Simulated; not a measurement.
# Optical response of a layer of InGaSe2 (model structure), part 3 of 3

A sheet has no bulk dielectric constant, so the results for InGaSe2 (model structure) are given per area. The structure is a model built here, which may or may not match a known phase.

DFT, PBE, plane-wave PAW, default files, scalar-relativistic, independent-particle optical response without local fields.

So far. Step 3 (Ground state and bands): There is a gap, 1.38 eV on the path, so no carriers' term is needed. Step 4 (Spectrum): The most distinct maxima of the absorbance of the free sheet, E ∥ x or y lie at 3.90 and 6.00 eV, the highest at 3.9 eV. 

**5. Static response with local fields**

Perturbation theory gives the static response with local fields and the functional's kernel, and it needs no empty bands.

This step: DFT, PBE, plane-wave PAW, default files, scalar-relativistic, static field response by perturbation theory with local fields.

input.yaml

```yaml
crystal:
  lattice:
    - [3.9426858293, 0.0, 0.0]
    - [1.9713429146, 3.4144660873, 0.0]
    - [0.0, 0.0, 33.642666337]
  atoms:
    - { symbol: In, position: [0.0, 0.0, 0.3460487238] }
    - { symbol: Se, position: [0.6666666667, 0.6666666667, 0.3860884109] }
    - { symbol: Se, position: [0.6666666667, 0.6666666667, 0.2338183889] }
    - { symbol: Ga, position: [0.0, 0.0, 0.2672606172] }
  periodic: [true, true, false]
kpoints:
  mp_grid: { grid: [8, 8, 1] }
scf:
  occupations: { method: fixed }
hamiltonian:
  xc: pbe
  pseudopotentials: { kind: paw }
dielectric: {}
```

Command:

```
$ dft run input.yaml --threads 4 --pin off --max-ram 8192MiB --backend cpu --events-out ev --progress --plain --runs-dir out
```

Numbers of over 12 decimals in the logs are rounded to 6 here.

Log:

```text
[...]
Crystal: 4 atoms, lattice volume = 452.903 Å³
Basis set: ecut = 420 eV, 8981 PW (Γ), exchange–correlation on 54×54×450 points (8 copies of the dense FFT grid, shifted against one another)
Bands: 35, of which v1, the nominal top of the filled ones, is band 29 counted from 1 (28 counted from 0)
Symmetry: 6 space group operations
k-points: 21 of 64 (irreducible under 2 space group operations, time reversal used)
[...]
SCF iter   1: F=—  HF=-20321.158759 eV  |F-HF|=—  |Δ(HF+E_count)|=         —  Δρ=1.14e-3  dr2=5.93e-2  ethr=1.77e-3  ⟨swp⟩=6.9  Hψ=2921  notcnv=0  defer=84
[...]
SCF iter  13: F=-20321.150412 eV  HF=-20321.150412 eV  |F-HF|=2.07e-10  |Δ(HF+E_count)|=  3.09e-10  Δρ=2.62e-8  dr2=9.19e-12  ethr=1.00e-12  ⟨swp⟩=2.4  Hψ=1519  notcnv=0
SCF 1 converged in 13 iterations: F = -20321.150412 eV  dr2 = 9.19e-12
[...]
DFPT response loops at Γ: preconditioner auto → none (the input reference at scf.mixing.eps_inf says where Resta's filter doesn't serve); β = 0.50; Broyden in place of MSR1
── the response to a field inside a basis, on 10×10×1 k-points: an SCF that follows is theirs, and a resumed run solves both again ──
Bands: 30, of which v1, the nominal top of the filled ones, is band 29 counted from 1 (28 counted from 0)
k-points: 30 of 100 (irreducible under 2 space group operations, time reversal used)
[...]
Eigensolver: Dense (30 Hₖ)
SCF iter   1: F=—  HF=-20321.125148 eV  |F-HF|=—  |Δ(HF+E_count)|=         —  Δρ=8.58e-5  dr2=1.60e-5  ethr=1.00e-1
[...]
SCF iter   5: F=-20321.125158 eV  HF=-20321.125158 eV  |F-HF|=8.13e-9  |Δ(HF+E_count)|=   7.67e-8  Δρ=2.33e-6  dr2=2.90e-8  ethr=1.66e-9
SCF 1 converged in 5 iterations: F = -20321.125158 eV  dr2 = 2.90e-8
[...]
SCF converged after 13 iterations
Free energy (F): -20321.150412 eV
[...]
Internal energy: -20321.150412 eV  (E = F + TS)
E sigma→0 (E₀):  -20321.150412 eV
Fermi energy:    -5.899800 eV
[...]
--- Band table (eV; the first three rows and the last of 21) ---
  k-point 0: bands = [... 25 lower, -6.7407, -6.1147, -6.1147, -5.9895, -4.5098, -3.0124, -1.2390 (-1.2390°), -1.2390 (-1.2390°), ... 2 higher]
  k-point 1: bands = [... 25 lower, -6.9400, -6.9276, -6.2969, -5.8998, -3.7600, -2.3918, -1.6959 (-1.6959°), -1.0004 (-1.0004°), ... 2 higher]
  k-point 2: bands = [... 25 lower, -7.7095, -7.3518, -6.6845, -6.0204, -3.5032, -2.7904, -1.1346 (-1.1346°), -0.8722 (-0.8722°), ... 2 higher]
  k-point 20: bands = [... 25 lower, -8.2742, -8.2177, -7.3687, -6.6671, -3.0491, -2.7471, -1.7298, -0.4907, ... 2 higher]
  ° read free of the cell's end (the report's vacuum.weakly_bound_levels)
--- Dielectric response (ions clamped): 3 representative field directions + reference, inside a basis on a mesh of 100 k-points (Σ response iterations 21) ---
  ε∞ (high-frequency dielectric tensor):
        2.765640    -0.000000     0.000000
       -0.000000     2.765640    -0.000000
        0.000000    -0.000000     1.210113
  α∞ (the layer's polarisability for a field applied outside it; Å, Gaussian; ε∞ is over the cell's 33.643 Å):
        4.726968    -0.000000     0.000000
       -0.000000     4.726968    -0.000000
        0.000000    -0.000000     0.562514
  Born effective charges Z* (e; rows j = field, columns β = displacement):
    site 0:
         2.39609   -0.00000    0.00000
        -0.00000    2.39609   -0.00000
         0.00000   -0.00000    0.16641
    site 1:
        -2.33228    0.00000   -0.00000
         0.00000   -2.33228    0.00000
        -0.00000    0.00000   -0.16551
    site 2:
        -2.42178    0.00000   -0.00000
         0.00000   -2.42178    0.00000
        -0.00000    0.00000   -0.14601
    site 3:
         2.35797   -0.00000    0.00000
        -0.00000    2.35797   -0.00000
         0.00000   -0.00000    0.14510
  Z* charge neutrality: 9.144e-3 e pre-enforcement
  solved inside a basis spanned on kpoints, on 10×10×1 k-points, its susceptibility summed on 12×12×1: ε∞ is read to err by 1.3e-2, Z* by 2.1e-2 e (field_mesh: kpoints solves on kpoints); Z* is corrected for what the basis lacks
```

Wall time 94 s (4 threads of Arm Neoverse V2, shared host); peak memory 2.2 GiB; 6 min of CPU time.

This step gave:

* static polarisability along x: 4.727 Å

Polarisability per area with local fields (Å):

```
4.73 0.00 0.00
0.00 4.73 0.00
0.00 0.00 0.56
```

Diagonal elements. Born, by row:

| atom | Z*xx (e) | Z*yy (e) | Z*zz (e) |
| --- | --- | --- | --- |
| In1 | 2.396 | 2.396 | 0.166 |
| Se2 | -2.332 | -2.332 | -0.166 |
| Se3 | -2.422 | -2.422 | -0.146 |
| Ga4 | 2.358 | 2.358 | 0.145 |

The principal values of the polarisability per area with local fields are 0.56, 4.73 and 4.73 Å.

**6. Summary of results**

```yaml
gap_on_the_path: 1.38 eV
least_direct_gap_on_the_path: 1.48 eV
static_polarisability_along_x: 5.14 Å
onset_0p5_absorbance_or_the_direct_gap_if_higher: 1.64 eV
strongest_absorbance_peak: 3.91 eV
peak_absorbance: 33.5 %
static_polarisability_along_x_static_response_with_local_fields: 4.73 Å
```

In words: At this level (PBE, independent particles) the InGaSe2 sheet has a static in-plane polarisability of 5.14 Å (4.73 Å with local fields) and absorbs 1.9 % of green light at normal incidence. The gap is indirect (1.38 eV), so absorption without phonons can begin only at the direct gap of 1.48 eV. In the base run the highest peak of the absorbance is 33.5 % of normally incident light, at 3.91 eV (E ∥ x, up to 10 eV). With local fields and the functional's kernel the static response is 4.73 against 5.14 for independent particles (-8 %). In the base spectrum excitons and phonon-assisted transitions are missing, and so are local fields; PBE gaps are as a rule too small, which pulls the onset down and the polarisability up. In the base run ε includes the program's bounded estimate of what the bands above those summed add. Spin-orbit coupling is left out although heavy atoms are present. In the base run the cell is 33.6 Å high, and the in-plane polarisability is (ε − 1) times that height over 4π; a run in another cell uses its own height. Besides steps told in other documents, this task had 1 step that ran out of time; those not told in a step above aren't shown.

[Logs are printed without paths, hosts, clocks, repeated set-up lines and the standing remarks that a program may print on its own settings, such as how far it seeks lower states.]

[Hosts, paths, dates, database ids (printed as entryN), source tags and the programs' standing remarks are cut or masked in the printed files.]
